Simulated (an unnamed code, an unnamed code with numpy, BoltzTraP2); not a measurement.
**How the level of theory moves the band edges of ThTeO**

Wanted: gap, extrema and masses of ThTeO under several levels of theory at one cell.

Method: DFT PBEsol, scalar-relativistic, plane waves, PAW, in the first sound run; inputs show where later runs differ, in the unnamed code.

In doubt: masses and optical values from hybrid runs of this build are listed as unsure (step 5), which bears on masses.

**1. Starting point**

Symmetry: P4/nmm, No. 129, tetragonal system. Conventional cell: a = 4.128 Å, b = 4.128 Å, c = 7.558 Å, α = 90.00°, β = 90.00°, γ = 90.00°. Nearest to Th lie 4 O at 2.43 Å and 6 Te at 3.27 to 4.05 Å and 4 Th at 3.90 Å. Te has 6 Th at 3.27 to 4.05 Å and 4 Te at 3.56 Å nearest. Nearest to O lie 4 Th at 2.43 Å. Farther neighbours and most contacts between anions are not listed.

Structure file:

```cif
data_structure
_symmetry_space_group_name_H-M 'P 1'
_symmetry_Int_Tables_number 1
_cell_length_a 4.1280
_cell_length_b 4.1280
_cell_length_c 7.5580
_cell_angle_alpha 90.000
_cell_angle_beta 90.000
_cell_angle_gamma 90.000
_cell_volume 128.79
loop_
_atom_site_label
_atom_site_type_symbol
_atom_site_fract_x
_atom_site_fract_y
_atom_site_fract_z
_atom_site_occupancy
Th1 Th 0.50000 0.00000 0.17081 1
Th2 Th 0.00000 0.50000 0.82919 1
Te3 Te 0.50000 0.00000 0.63480 1
Te4 Te 0.00000 0.50000 0.36520 1
O5 O 0.00000 0.00000 0.00000 1
O6 O 0.50000 0.50000 0.00000 1
```

**2. Run at the given cell**

The cell keeps its given size, so that the results do not carry the functional's error in volume. The ions relax in it.

Contents of input.yaml:

```yaml
crystal:
  lattice:
    - [4.128, 0.0, 0.0]
    - [0.0, 4.128, 0.0]
    - [0.0, 0.0, 7.558]
  atoms:
    - { symbol: Th, position: [0.5, 0.0, 0.17081] }
    - { symbol: Th, position: [0.0, 0.5, 0.82919] }
    - { symbol: Te, position: [0.5, 0.0, 0.6348] }
    - { symbol: Te, position: [0.0, 0.5, 0.3652] }
    - { symbol: O, position: [0.0, 0.0, 0.0] }
    - { symbol: O, position: [0.5, 0.5, 0.0] }
kpoints:
  mp_grid: { grid: [10, 10, 6] }
hamiltonian:
  xc: pbesol
scf:
  occupations: { method: gaussian, width: 0.01 }
output:
  forces: true
  stress: true
  eigenvalues: true
  populations: true
  write_density: true
  write_potential: true
  elf: true
  volumetric_format: npy
relax:
  adjacent_minimum: "off"
  f_tol: 0.001
  max_steps: 60
```

Started as:

```console
$ dft run input.yaml --threads 4 --pin off --max-ram 9216MiB --backend cpu --events-out ev --progress --plain --runs-dir out
```

Numbers of over 12 decimals in the logs are rounded to 6 here.

Log:

```text
[...]
- { symbol: Th, position: [0, 0.5, 0.832549] }
    - { symbol: Te, position: [0.5, 0, 0.634931] }
    - { symbol: Te, position: [0, 0.5, 0.365069] }
    - { symbol: O, position: [0, 0, 0] }
    - { symbol: O, position: [0.5, 0.5, 0] }
--- Löwdin populations: 6 sites ---
  site symbol       q [e]
     0     Th     11.3833
     1     Th     11.3833
     2     Te     16.0677
     3     Te     16.0677
     4      O      6.4685
     5      O      6.4685
  spilling = 0.002368 (of n_electrons = 68.000000)
[key lines of the parts left out:]
SCF converged after 4 iterations
Free energy (F): -41047.879181 eV
Fermi energy:    13.873384 eV
P = ⅓ Tr σ = -2.0636 GPa (-20.636 kbar)
```

The job ended after 34 s (4 threads of Arm Neoverse V2, shared host; peak memory 0.72 GiB).

Relaxation path:

```
step  energy less that of the first step (eV)  largest force component (eV/Å)
   1                                   0.0000                          0.4517
   2                                   0.0539                          1.0593
   3                                  -0.0114                          0.0159
   4                                  -0.0114                          0.0020
   5                                  -0.0114                          0.0004
```

Relaxation step 2 was tried and not accepted.

The run keeps the 16 symmetry operations that it works with, so distortions that break them were not tested.

The atoms that moved most (Å):

```
atom     dx     dy      dz  length
 Th1  0.000  0.000  -0.025   0.025
 Th2  0.000  0.000   0.025   0.025
```

The relaxed structure:

```xyz
6
Lattice="4.1280 0.0000 0.0000 0.0000 4.1280 0.0000 0.0000 0.0000 7.5580" Properties=species:S:1:pos:R:3 pbc="T T T"
Th    2.0640    0.0000    1.2656
Th    0.0000    2.0640    6.2924
Te    2.0640    0.0000    4.7988
Te    0.0000    2.0640    2.7592
O     0.0000    0.0000    0.0000
O     2.0640    2.0640    0.0000
```

Numbers from this step:

| Property | Result |
| --- | --- |
| free energy | -41047.8792 eV |
| pressure | -2.064 GPa |
| energy per atom | -6841.3132 eV |
| volume per atom | 21.47 Å³/atom |
| VBM k | 0, 0, 0 |
| CBM k | 0, 0, 0 |
| gap on the ground-state mesh | 0.1254 eV |
| direct gap on the ground-state mesh | 0.1254 eV |

The relaxation ends 1.9 meV an atom lower, with a largest force component of 3.9e-4 eV/Å.

**3. Curvature at the band edges**

Central differences along 13 directions give the curvature at each extremum. Two step lengths are used, which the caption names.

Contents of input.yaml:

```yaml
crystal:
  lattice:
    - [4.128, 0.0, 0.0]
    - [0.0, 4.128, 0.0]
    - [0.0, 0.0, 7.558]
  atoms:
    - { symbol: Th, position: [0.5, 0.0, 0.1674513186] }
    - { symbol: Th, position: [0.0, 0.5, 0.8325486814] }
    - { symbol: Te, position: [0.5, 0.0, 0.6349313001] }
    - { symbol: Te, position: [0.0, 0.5, 0.3650686999] }
    - { symbol: O, position: [0.0, 0.0, 0.0] }
    - { symbol: O, position: [0.5, 0.5, 0.0] }
kpoints:
  mp_grid: { grid: [10, 10, 6] }
hamiltonian:
  xc: pbesol
scf:
  occupations: { method: gaussian, width: 0.01 }
  n_extra_bands: 12
output:
  eigenvalues: true
  eigenstates:
    kpoints:
      - [0.0, 0.0, 0.0]
      - [0.005255933, 0.0, 0.0]
      - [0.0, 0.005255933, 0.0]
      - [0.0, 0.0, 0.009623144]
      - [0.003716506, 0.003716506, 0.0]
      - [0.003716506, -0.003716506, 0.0]
      - [0.003716506, 0.0, 0.006804591]
      - [0.003716506, 0.0, -0.006804591]
      [... 98 more points cut here ...]
checkpoint:
  read: start.run
  write: ck
  compress: false
  write_wavefunctions: false
  write_every: 100000
```

Log:

```text
Warning: checkpoint.read: basis.xc_grid differs: saved 2, current 1 (points along each axis for each point of the dense box; where the key is left out runs that use forces, runs that use the stress, dielectric runs by a finite field, finite-displacement phonons, runs of phonons.displacement_patterns under a GGA or a meta-GGA, phonons by method: dfpt, dielectric runs by the response, runs on support functions, runs on [...]
[...]
--- Band table (eV; the first three rows and the last of 84) ---
  k-point 0: bands = [... 30 lower, 11.6148, 13.1647, 13.8104, 13.8104, 13.9358, 14.9307, 15.1522, 15.2335, ... 8 higher]
  k-point 1: bands = [... 30 lower, 11.6729, 12.9497, 13.7073, 13.7073, 13.9958, 14.8684, 15.2267, 15.2338, ... 8 higher]
  k-point 2: bands = [... 30 lower, 11.8019, 12.4524, 13.4985, 13.4985, 14.1559, 14.7028, 15.2342, 15.4667, ... 8 higher]
  k-point 83: bands = [... 30 lower, 11.5946, 11.5946, 11.7932, 11.7932, 15.5280, 15.5280, 15.7316, 15.7316, ... 8 higher]
[key lines of the parts left out:]
SCF converged after 2 iterations
Free energy (F): -41047.879182 eV
Fermi energy:    13.873386 eV
```

Elapsed: 9.4 s, on 4 threads; peak memory 0.72 GiB.

This step gave:

| Quantity | Value |
| --- | --- |
| gap | 0.1254 eV |
| least direct gap at the extrema | 0.1254 eV |

Principal masses from central differences at 0.008 and 0.03 1/Å; none where several bands meet, where no mass tensor could be fitted or where the gap at the point is too small for a parabola. Band extrema:

```
      band  point  k1  k2  k3  valleys in the zone  degeneracy  E - E_VBM (eV)  direct gap there (eV)  m1 (m_e)  m2 (m_e)  m3 (m_e)  DOS mass of one valley (m_e)  conductivity mass (m_e)  non-parabolicity (1/eV)
conduction      Γ   0   0   0                    1           1          0.1254                 0.1254     0.323     0.323      1.19                         0.498                    0.426                        -
   valence      Γ   0   0   0                    1           2               0                 0.1254         -         -         -                             -                        -                        -
```

The refined gap is 0.125 eV, within a few meV of the value on the ground-state mesh. Spin–orbit coupling is left out, and with these heavy atoms it can move the edges and change the masses.

**4. Ground state, HSE06**

This step: DFT HSE06, scalar-relativistic, plane waves, PAW (unnamed code).

Contents of input.yaml:

```yaml
crystal:
  lattice:
    - [4.128, 0.0, 0.0]
    - [0.0, 4.128, 0.0]
    - [0.0, 0.0, 7.558]
  atoms:
    - { symbol: Th, position: [0.5, 0.0, 0.1674513186] }
    - { symbol: Th, position: [0.0, 0.5, 0.8325486814] }
    - { symbol: Te, position: [0.5, 0.0, 0.6349313001] }
    - { symbol: Te, position: [0.0, 0.5, 0.3650686999] }
    - { symbol: O, position: [0.0, 0.0, 0.0] }
    - { symbol: O, position: [0.5, 0.5, 0.0] }
kpoints:
  mp_grid: { grid: [6, 6, 4] }
hamiltonian:
  xc: hse06
scf:
  occupations: { method: gaussian, width: 0.01 }
output:
  forces: true
  stress: true
  eigenvalues: true
  populations: true
```

Log:

```text
[...]
k-point 2: bands = [... 30 lower, 11.5178, 11.8464, 13.2340, 13.2340, 14.8736, 15.2276, 16.1559, 16.2896, ... 3 higher]
  k-point 29: bands = [... 30 lower, 11.1550, 11.1550, 11.3903, 11.3903, 16.7244, 16.7244, 16.8758, 16.8758, ... 3 higher]
--- Löwdin populations: 6 sites ---
  site symbol       q [e]
     0     Th     11.1922
     1     Th     11.1922
     2     Te     16.1525
     3     Te     16.1525
     4      O      6.5643
     5      O      6.5643
  spilling = 0.002674 (of n_electrons = 68.000000)
[key lines of the parts left out:]
Free energy (F): -41586.680653 eV
Fermi energy:    14.032834 eV
P = ⅓ Tr σ = 0.2926 GPa (2.926 kbar)
```

Run time: 93 s. Hardware: 4 threads; peak memory 5.3 GiB.

Numbers from this step:

```yaml
free_energy: -41586.6807 eV
pressure: 0.2926 GPa
energy_per_atom: -6931.1134 eV
gap_on_the_ground_state_mesh: 0.8089 eV
direct_gap_on_the_ground_state_mesh: 0.8089 eV
```

At this level the gap is 0.81 eV on the k-mesh of the self-consistent run, which can miss the band edges.

**5. Hybrid levels at the extrema, HSE06**

Exact exchange costs far more for each k-point, so these levels are solved only at the extrema found before and at a few neighbours for the electron mass.

Edit input.yaml of step 4 so:

```diff
@@ -18,6 +18,12 @@
   occupations: { method: gaussian, width: 0.01 }
+  n_extra_bands: 7
 output:
-  forces: true
-  stress: true
   eigenvalues: true
-  populations: true
+  eigenstates:
+    kpoints:
+      - [0.0, 0.0, 0.0]
+      - [0.0, 0.0, 0.0]
+      - [-0.018426587, 0.006995361, 0.0]
+      - [0.0, 0.0, -0.036086792]
+      - [0.018426587, -0.006995361, 0.0]
+      - [0.0, 0.0, 0.036086792]
```

Log:

```text
[...]
Crystal: 6 atoms, lattice volume = 128.791 Å³
Basis set: ecut = 420 eV, 2489 PW (Γ)
Bands: 41, of which v1, the nominal top of the filled ones, is band 34 counted from 1 (33 counted from 0)
Symmetry: 16 space group operations
[...]
k-points: 30 of 144
[...]
SCF iter   1: F=—  HF=-41572.806299 eV  |F-HF|=—  |Δ(HF+E_count)|=         —  Δρ=4.73e-3  dr2=1.03e-2  ethr=1.77e-3  ⟨swp⟩=6.4  Hψ=5563  notcnv=0
[...]
Fermi energy:    14.032839 eV
[...]
--- Band table (eV; the first three rows and the last of 30) ---
  k-point 0: bands = [... 30 lower, 11.2540, 12.9278, 13.6284, 13.6284, 14.4372, 15.5976, 15.7405, 16.1488, ... 3 higher]
  k-point 1: bands = [... 30 lower, 11.3763, 12.4714, 13.4382, 13.4382, 14.5931, 15.5468, 15.8621, 16.1523, ... 3 higher]
  k-point 2: bands = [... 30 lower, 11.5178, 11.8464, 13.2341, 13.2341, 14.8736, 15.2276, 16.1558, 16.2896, ... 3 higher]
  k-point 29: bands = [... 30 lower, 11.1550, 11.1550, 11.3903, 11.3903, 16.7244, 16.7244, 16.8758, 16.8758, ... 3 higher]
[key lines of the parts left out:]
Free energy (F): -41586.680653 eV
```

It took 2.7 min on 4 threads; peak memory 6 GiB.

This step gave:

```
gap : 0.8089 eV
```

From the run's Fermi level; bands 1 to 34 are filled. Levels at the listed points:

```
     k1      k2       k3  band 32 (eV)  band 33 (eV)  band 34 (eV)  band 35 (eV)  band 36 (eV)  band 37 (eV)
      0       0        0        -1.105       -0.4045       -0.4045        0.4044         1.565         1.708
      0       0        0        -1.105       -0.4045       -0.4045        0.4044         1.565         1.708
-0.0184   0.007        0        -1.099       -0.4269       -0.4127        0.4166         1.566         1.718
      0       0  -0.0361        -1.116       -0.4092       -0.4092        0.4078          1.57         1.703
 0.0184  -0.007        0        -1.099       -0.4269       -0.4127        0.4166         1.566         1.718
      0       0   0.0361        -1.116       -0.4092       -0.4092        0.4078          1.57         1.703
```

The gap goes from 0.13 eV at the first level to 0.81 eV, as exact exchange lowers the filled states against the empty ones.

**6. The levels side by side**

This step: a comparison of the levels above (unnamed code with numpy post-processing).

Conductivity masses. Electrons: from the curvature at the edge. Holes: thermal values at 300 K, over all valleys and branches. Hybrid rows hold curvatures from a few points. CPU times add up the ground-state, band and mass runs of each level on shared hosts; where the first level's ground state is a relaxation, they do not compare like with like.

```
      level  gap (eV)  VBM  CBM  electron conductivity mass (mₑ)  hole conductivity mass (mₑ)  CPU (s)
PBEsol, PAW     0.125    Γ    Γ                            0.426                            -      210
 HSE06, PAW     0.809    Γ    Γ                            0.369                            -      907
```

**7. Outcome**

```json
{
 "PBEsol, PAW": "gap 0.13 eV, Γ to Γ, electron conductivity mass 0.426 mₑ",
 "HSE06, PAW": "gap 0.81 eV, Γ to Γ, electron conductivity mass 0.369 mₑ"
}
```

What this shows: The electron mass spans 0.37 to 0.43 mₑ. At the common cell the levels leave pressures from -2.1 to 0.3 GPa; each relaxed on its own would give another gap. All levels share one cell, so the differences come from the level of theory, and a little from the coarser k-mesh of the hybrid.

[Launcher and loader lines and one remark on files are left out of these logs.]

[Logs are printed without paths, hosts, clocks, repeated set-up lines and the standing remarks that a program may print on its own settings, such as how far it seeks lower states.]

[Hosts, paths, dates, database ids (printed as entryN), source tags and the programs' standing remarks are cut or masked in the printed files.]
